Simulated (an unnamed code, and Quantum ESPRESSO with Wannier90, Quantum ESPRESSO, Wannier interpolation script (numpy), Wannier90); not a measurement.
**CrSe2: Hall conductivities by two programs**

The same cell of CrSe2 goes through two programs. Which numbers are robust?

Main program and level: unnamed code, and Quantum ESPRESSO with Wannier90; PBE, plane waves, spinors with spin–orbit coupling; Wannier interpolation.

Report form: the programs' logs are mostly left out.

**1. The starting structure**

The structure is trigonal, space group P-3m1 (No. 164). Conventional cell: a = 3.528 Å, b = 3.528 Å, c = 5.773 Å, α = 90.00°, β = 90.00°, γ = 120.00°. Cr has 6 Se at 2.49 Å nearest. Nearest to Se lie 3 Cr at 2.49 Å. Farther neighbours and most contacts between anions are not listed.

The cell is taken from the Materials Project. The cell comes from a database of computed structures and need not be a phase that has been made.

**2. SCF on spinors, the unnamed code**

Without spin–orbit coupling the anomalous Hall conductivity of a collinear magnet vanishes, so the run uses two-component states. It also sets the energy scale for the windows of the Wannier step. With the coupling on, the direction of the moments lowers the symmetry and decides which components may be finite. A path through the zone is solved too, as a test for the model.

Starting order: parallel moments, majority spin along (0.00, 0.00, 1.00).

input.yaml

```yaml
crystal:
  lattice:
    - [3.5280658036, 0.0, 0.0]
    - [-1.7640329018, 3.0553946121, 0.0]
    - [0.0, 0.0, 5.7730268628]
  atoms:
    - { symbol: Cr, position: [0.0, 0.0, 0.0], spin: 3.0, spin_axis: [0.0, 0.0, 1.0] }
    - { symbol: Se, position: [0.66666667, 0.33333333, 0.75285101] }
    - { symbol: Se, position: [0.33333333, 0.66666667, 0.24714899] }
kpoints:
  mp_grid: { grid: [7, 7, 4] }
  band_path:
    path:
      - [0.0, 0.0, 0.0]
      - [0.5, 0.0, 0.0]
      - [0.3333333333, 0.3333333333, 0.0]
      - [0.0, 0.0, 0.0]
      - [0.0, 0.0, 0.5]
      - [0.5, 0.0, 0.5]
    npoints: 15
scf:
  occupations: { method: fermi_dirac, width: 0.05 }
  n_extra_bands: 12
  max_iter: 120
hamiltonian:
  xc: pbe
  pseudopotentials: { kind: nc_fr }
magnetization:
  noncollinear: true
  spin_orbit: true
basis:
  ecutwfc: 1020.0
output:
  write_bands: true
  eigenvalues: true
checkpoint:
  write: ck
```

Command:

```bash
> dft run input.yaml --threads 4 --pin off --max-ram 9216MiB --backend cpu --events-out ev --progress --plain --runs-dir out
```

The job ended after 47 s (4 threads of Arm Neoverse V2, shared host; peak memory 1.4 GiB; 3.1 min of CPU time).

This step gave:

| Property | Result |
| --- | --- |
| Fermi energy | 10.10 eV |
| magnetization | 2.202 μB |

The run ends ferromagnetic, in the typed pattern.

The cutoff lies under the one recommended for these potentials, to save time; total energies need not be converged at it.

**3. The Wannier set**

The dense sums are done on a tight-binding model made from this coarse mesh. The frozen window covers the Fermi energy, where the model has to be best; the outer window reaches high to give the trial orbitals states to project on.

Trial orbitals: Cr 4s, Cr 3d, Se 4s and Se 4p (28 spinor functions). The windows are counted from the Fermi energy of the run before: outer to 13.3 eV above it, frozen to 3.0 eV.

input.yaml, the sections that differ from step 2:

```yaml
kpoints:
  mp_grid: { grid: [7, 7, 4] }
checkpoint:
  read: ck
  post_process_only: true
output:
  wannier:
    kmesh: [5, 5, 3]
    projections:
      - { species: Cr, l: s, shell: 4 }
      - { species: Cr, l: d, shell: 3 }
      - { species: Se, l: s, shell: 4 }
      - { species: Se, l: p, shell: 4 }
    seedname: w
    disentanglement:
      window: [-4.12, 23.35]
      frozen_window: [-4.12, 13.1]
      conv_tol: 1.0e-07
      mix: 1.0
    minimise: true
    conv_tol: 1.0e-05
    max_iter: 1500
    write_tb: true
    ahc: { kmesh: [15, 15, 9], sigma_tolerance_s_per_cm: 25.0 }
# crystal, scf, hamiltonian, magnetization, basis: as in step 2
```

The job ended after 53 s (4 threads; peak memory 1.2 GiB).

Read from the output:

* gauge-invariant spread: 31.15 Å²
* total spread: 36.35 Å²
* line searches of the spread: 46
* subspace iterations: 38
* mean miss of frozen states between mesh points: 0.003659 eV

The run warns that some states missed the solver's threshold; the test on the path below shows whether that reached the model.

**4. Berry-phase sums**

The Berry curvature peaks sharply where spin–orbit coupling splits states near the Fermi energy, so the sum is repeated on finer meshes, and a temperature smooths the occupation step.

A script picks the subspace from the projections, lowers the spread by a short descent, and takes spin and orbital operators from the orthonormalised projections. Pairs of states closer than 0.02 eV are damped in the spin and orbital sums (the key broadening serves the optics alone). Meshes are rounded to multiples of the Wannier mesh, and the results are averaged over the point group, which imposes its zeros and equalities. The tops of the windows are set anew from the energies on the Wannier mesh. Vectors are given as (σ_yz, σ_zx, σ_xy). The axis is that of the majority spin, which the programs print as a positive magnetization (up less down electrons); the magnetic moment of electrons points against their spin, so papers that count along it give the other sign.

berry.in

```
seed = w
model = projections
fermi_energy = 10.09532
temperature = 300
threads = 4
electrons = 18
moments = 0.000 0.000 2.352  -0.000 0.000 -0.133  0.000 0.000 -0.133
meshes = 30 30 18  65 65 39  100 100 60
reduce_mesh = true
outer_window = -4.12 22.79
frozen_window = -4.12 13.10
subspace_iterations = 15
spread_steps = 150
start = atomic
broadening = 0.1
plane = -0.0 -0.5 -0.5  0 1 0  0 0 1
plane_points = 61
node_window = 0.2
node_mesh = 14
tight_binding_limit = true
bands_file = bands.tsv
path = 0 0 0  0.5 -0 0  0.33333333 0.33333333 0  0 0 0  0 0 0.5  0.5 -0 0.5
check_window = 1.5
```

Command:

```bash
> python berry.py berry.in
```

It took 52 s on 4 threads; peak memory 0.29 GiB; 2.8 min of CPU time.

The model follows the run's bands within 1.5 eV of the Fermi energy to 12 meV r.m.s. and 76 meV at worst, inside the 50 and 400 meV that were set as limits.

On the meshes from coarse to fine the Hall conductivity along the spin axis at 300 K reads 235, 231 and 231 S/cm. The last step changes it by under 1 %, so at the Fermi energy the sum has settled for this model.

On the meshes from coarse to fine the spin Hall component z:xy at 300 K reads 191, 181 and 183 (hbar/e) S/cm. The last step changes it by about 1 %, so at the Fermi energy the sum has settled for this model.

T = 300 K, mesh [100, 100, 60]. Anomalous Hall conductivity, xy against shift of the Fermi energy, zero at the neutral filling:

shift of the Fermi energy (eV), anomalous Hall conductivity, xy (S/cm) and a bar from the least value:
```
    -1.50       -190 ###
    -1.40        -39 #####
    -1.30        318 ###########
    -1.20        596 ###############
    -1.10        926 ####################
    -1.00       1597 ##############################
    -0.90        936 ####################
    -0.80        402 ############
    -0.65        306 ###########
    -0.55        338 ###########
    -0.45        314 ###########
    -0.35        350 ###########
    -0.25        351 ###########
    -0.15        365 ###########
    -0.05        279 ##########
     0.00        231 #########
     0.05        190 #########
     0.15        136 ########
     0.25          6 ######
     0.35          0 ######
     0.45         80 #######
     0.55        -96 #####
     0.65       -342 #
     0.80       -399 
     0.90       -205 ###
     1.00        -16 ######
     1.10         -2 ######
     1.20         -3 ######
     1.30         -4 ######
     1.40        -17 ######
     1.50          5 ######
```

T = 300 K, mesh [100, 100, 60]. Spin Hall conductivity, z:xy against shift of the Fermi energy, zero at the neutral filling:

```csv
shift of the Fermi energy (eV),"spin Hall conductivity, z:xy ((hbar/e) S/cm)"
-1.50,154
-1.35,128
-1.20,142
-1.05,-184
-0.95,-254
-0.80,239
-0.65,240
-0.50,169
-0.35,124
-0.20,82.4
-0.05,152
0.00,183
0.05,200
0.20,201
0.35,99.1
0.50,47.2
0.65,211
0.80,225
0.95,46.7
1.05,2.1
1.20,-0.6
1.35,-0.2
1.50,46.4
```

**5. Self-consistent run, Quantum ESPRESSO**

The second program starts from the same cell and the same pattern of moments (typed as fractions of the valence charge, somewhat larger).

Starting order: parallel moments, majority spin along (0.00, 0.00, 1.00).

scf.in

```
&control
  calculation = 'scf', prefix = 'w', outdir = './tmp', pseudo_dir = './pseudo'
/
&system
  ibrav = 0, nat = 3, ntyp = 2
  ecutwfc = 80
  occupations = 'smearing', smearing = 'fd', degauss = 0.003675
  nbnd = 59
  noncolin = .true., lspinorb = .true.
  starting_magnetization(1) = 0.321, angle1(1) = 0.0000, angle2(1) = 0.0000
/
&electrons
  conv_thr = 1e-09, mixing_beta = 0.4, mixing_mode = 'plain', electron_maxstep = 100
/
CELL_PARAMETERS angstrom
 3.52806580 0.00000000 0.00000000
 -1.76403290 3.05539461 0.00000000
 0.00000000 0.00000000 5.77302686
ATOMIC_SPECIES
 Cr 1.0 Cr.upf
 Se 1.0 Se.upf
ATOMIC_POSITIONS crystal
 Cr 0.00000000 0.00000000 0.00000000
 Se 0.66666667 0.33333333 0.75285101
 Se 0.33333333 0.66666667 0.24714899
K_POINTS automatic
 7 7 4 0 0 0
```

Command:

```bash
> OMP_NUM_THREADS=1 mpirun -n 4 pw.x -nk 4 -in scf.in > scf.out
```

Read from the output:

```
Fermi energy           : 10.09 eV
magnetization          : 0, 0, 2.2 μB
absolute magnetization : 3.26 μB
```

The run ends ferromagnetic, in the typed pattern.

**6. States on the Wannier mesh**

This interface needs every point of a uniform mesh, without symmetry, and many empty states for the outer window.

nscf.in

```
&control
  calculation = 'nscf', prefix = 'w', outdir = './tmp', pseudo_dir = './pseudo', verbosity = 'low'
/
&system
  ibrav = 0, nat = 3, ntyp = 2
  ecutwfc = 80
  occupations = 'smearing', smearing = 'fd', degauss = 0.003675
  nbnd = 72
  noncolin = .true., lspinorb = .true.
  starting_magnetization(1) = 0.321, angle1(1) = 0.0000, angle2(1) = 0.0000
  nosym = .true., noinv = .true.
/
&electrons
  conv_thr = 1e-09, mixing_beta = 0.4, mixing_mode = 'plain', electron_maxstep = 100, diago_full_acc = .true.
/
CELL_PARAMETERS angstrom
 3.52806580 0.00000000 0.00000000
 -1.76403290 3.05539461 0.00000000
 0.00000000 0.00000000 5.77302686
ATOMIC_SPECIES
 Cr 1.0 Cr.upf
 Se 1.0 Se.upf
ATOMIC_POSITIONS crystal
 Cr 0.00000000 0.00000000 0.00000000
 Se 0.66666667 0.33333333 0.75285101
 Se 0.33333333 0.66666667 0.24714899
K_POINTS crystal
75
 0.0000000000 0.0000000000 0.0000000000 0.01333333
 0.0000000000 0.0000000000 0.3333333333 0.01333333
 0.0000000000 0.0000000000 0.6666666667 0.01333333
 ... (the rest of the uniform mesh)
```

Command:

```bash
> OMP_NUM_THREADS=1 mpirun -n 4 pw.x -nk 4 -in nscf.in > nscf.out
```

**7. The interface to Wannier90**

Overlaps between neighbouring points give spreads and the position operator; the spin matrices serve the spin current.

pw2wan.in

```
&inputpp
  outdir = './tmp', prefix = 'w', seedname = 'w'
  write_mmn = .true., write_amn = .true., write_spn = .true., spn_formatted = .true., write_uHu = .true.
/
```

Command:

```bash
> OMP_NUM_THREADS=1 mpirun -n 4 pw2wannier90.x -in pw2wan.in > pw2wannier90.out
```

**8. Wannier90**

Wannier90 first disentangles the subspace, then fixes the gauge.

w.win

```
num_wann = 28
num_bands = 44
exclude_bands = 1-28
dis_win_max = 22.75
dis_froz_max = 13.09
dis_num_iter = 200
dis_conv_tol = 1e-7
dis_mix_ratio = 0.8
num_iter = 200
conv_tol = 1e-6
conv_window = 4
num_print_cycles = 50
guiding_centres = true
spinors = true
spn_formatted = true
write_u_matrices = true
begin projections
f=0.000000,0.000000,0.000000:s;d
f=0.666667,0.333333,0.752851:s;p
f=0.333333,0.666667,0.247149:s;p
end projections
begin unit_cell_cart
ang
 3.52806580 0.00000000 0.00000000
 -1.76403290 3.05539461 0.00000000
 0.00000000 0.00000000 5.77302686
end unit_cell_cart
begin atoms_frac
Cr 0.00000000 0.00000000 0.00000000
Se 0.66666667 0.33333333 0.75285101
Se 0.33333333 0.66666667 0.24714899
end atoms_frac
mp_grid = 5 5 3
begin kpoints
 0.0000000000 0.0000000000 0.0000000000
 0.0000000000 0.0000000000 0.3333333333
 0.0000000000 0.0000000000 0.6666666667
 ... (the rest of the uniform mesh)
end kpoints
```

Command:

```bash
> OMP_NUM_THREADS=1 mpirun -n 4 wannier90.x w > wannier90.out
```

Read from the output:

```
gauge-invariant spread : 33.19 Å²
diagonal spread        : 0.01506 Å²
off-diagonal spread    : 5.849 Å²
total spread           : 39.06 Å²
```

Interpolated by postw90 (geninterp) along a path through the zone, the model misses the run's bands near the Fermi energy by 15 meV r.m.s. (100 meV at most).

**9. Berry-phase sums**

The same sums are made on Wannier90's model.

A script takes Wannier90's subspace and gauge as they are, with no iterations of its own, and reads the exact spin matrices. Pairs of states closer than 0.02 eV are damped in the spin and orbital sums (the key broadening serves the optics alone). Meshes are rounded to multiples of the Wannier mesh, and the results are averaged over the point group, which imposes its zeros and equalities. Vectors are given as (σ_yz, σ_zx, σ_xy). The axis is that of the majority spin, which the programs print as a positive magnetization (up less down electrons); the magnetic moment of electrons points against their spin, so papers that count along it give the other sign.

berry.in

```
seed = w
model = wannier90
reduce_mesh = true
fermi_energy = 10.09464
temperature = 300
threads = 4
electrons = 18
moments = -0.000 0.000 2.470  0.000 -0.000 -0.187  0.000 -0.000 -0.187
meshes = 30 30 18  65 65 39  100 100 60
outer_window = -4.17 22.75
frozen_window = -4.17 13.09
broadening = 0.2
plane = -0.0 -0.5 -0.5  0 1 0  0 0 1
plane_points = 61
node_window = 0.2
node_mesh = 14
```

Command:

```bash
> python berry.py berry.in
```

Elapsed: 41 s, on 4 threads; peak memory 0.31 GiB; 2.4 min of CPU time.

The model follows the run's bands within 1.5 eV of the Fermi energy to 15 meV r.m.s. and 100 meV at worst, inside the 50 and 400 meV that were set as limits.

On the meshes from coarse to fine the Hall conductivity along the spin axis at 300 K reads 235, 234 and 238 S/cm. The last step changes it by about 1 %, so at the Fermi energy the sum has settled for this model.

On the meshes from coarse to fine the spin Hall component z:xy at 300 K reads 206, 207 and 209 (hbar/e) S/cm. The last step changes it by under 1 %, so at the Fermi energy the sum has settled for this model.

**10. The two chains compared**

Potentials: norm-conserving in the unnamed code, norm-conserving in Quantum ESPRESSO (the same PseudoDojo files). Cutoffs 1020 and 1088.5 eV, self-consistent meshes 7×7×4 and 7×7×4, smearing 0.05 and 0.05 eV.

```csv
quantity,unnamed code,Quantum ESPRESSO
Hall conductivity along the spin axis (S/cm),231,238
spin Hall conductivity ((hbar/e) S/cm),183,209
"miss along the path near the Fermi energy, r.m.s. (eV)",0.01233,0.0153
```

The runs together. Table of anomalous Hall conductivity by shift of the Fermi energy, zero at the neutral filling:

```csv
shift of the Fermi energy (eV),unnamed code (S/cm),Quantum ESPRESSO (S/cm)
-1.50,-190,-219
-1.40,-39,-121
-1.35,136,54.2
-1.25,463,419
-1.20,596,582
-1.10,926,876
-1.00,1597,1568
-0.95,1391,1372
-0.85,636,626
-0.75,285,286
-0.70,265,277
-0.60,348,378
-0.55,338,363
-0.45,314,302
-0.35,350,331
-0.30,358,377
-0.20,352,380
-0.10,342,362
-0.05,279,290
0.00,231,238
0.05,190,194
0.10,156,148
0.20,69.2,54
0.30,-15.3,-7.4
0.35,0.1,5.4
0.45,79.5,81.4
0.55,-95.5,-88.2
0.60,-221,-207
0.70,-424,-398
0.75,-440,-416
0.85,-320,-319
0.95,-78.5,-83.8
1.00,-16.2,-17.5
1.10,-1.9,-1.5
1.20,-2.9,-2.4
1.25,-3.5,-2.9
1.35,-6.7,-4.9
1.40,-16.8,-13.2
1.50,4.7,9.1
```

**11. By hand**

The volume an atom is 20.74 Å³, and its cube root, d = 2.75 Å, serves as a length scale. One conductance quantum over that length gives (e²/h)/d = 3.874×10⁻⁵ S / 2.75×10⁻⁸ cm = 1409 S/cm. The computed 238 S/cm is 0.17 of that. For a sample with a resistivity of 50 μΩ cm (σ = 2×10⁴ S/cm, a value assumed for the example) the Hall angle would be 238/20000 = 1.2 %.

**12. Results**

```yaml
hall_conductivity_along_the_spin_axis_dft: 231 S/cm
hall_conductivity_along_the_spin_axis_quantum_espresso: 238 S/cm
spin_hall_conductivity_dft: 183 (hbar/e) S/cm
spin_hall_conductivity_quantum_espresso: 209 (hbar/e) S/cm
```

The Hall conductivities, 231 and 238, differ by 2.9 % of the larger. The spin Hall conductivities, 183 and 209, differ by 12 % of the larger. A shift of the Fermi energy by ±0.1 eV moves the largest component of the unnamed-code model between 156 and 342 S/cm, so doping, disorder or another functional can change it much. Leaving out the off-diagonal position elements (the tight-binding limit) moves the Hall vector by 0.94 %. Over the scan the two curves (xy) lie furthest apart at a shift of -1.35 eV (136 against 54.2), which is 5.2 % of the larger curve's peak. Both models are summed by one script on like meshes, so this tests the states and the Wannier functions, not the sum. The spin operators differ too: projected for the unnamed code, exact for Quantum ESPRESSO. postw90, at 0 K, on coarse meshes and at the typed Fermi energy, gives a Hall vector of (-3, -7, 237) S/cm on 25×25×15 and a spin Hall component z:xy of 216 on 25×25×15; sums at 0 K on such meshes scatter, so these are rough checks. The self-consistent runs give net moments of 2.20 and 2.20 μB a cell. In the results only the spin Hall component with the spin along the moments is given; where spin–orbit splittings are small, it also hangs on the damping of close pairs (0.02 eV here). Only the intrinsic part is computed; wherever there are carriers, scattering adds side-jump and skew parts of either sign. The typed magnetic state was kept; it was not shown to be the lowest, and a real sample may order otherwise. The cell comes from a database of computed structures and need not be a phase that has been made.

[Logs and program files are shortened in this print: banners, set-up blocks, solver, clock and traceback lines can be left out without a mark of their own.]

[Logs are printed without paths, hosts, clocks, repeated set-up lines and the standing remarks that a program may print on its own settings, such as how far it seeks lower states.]

[Hosts, paths, dates, database ids (printed as entryN), source tags and the programs' standing remarks are cut or masked in the printed files.]

[Where a cell is said to come from a database of computed structures, the database is the Materials Project.]

[Lattice constants of own cells that a recipe calls measured were typed without a cited source.]

[This study's Quantum ESPRESSO runs used version 7.5.]
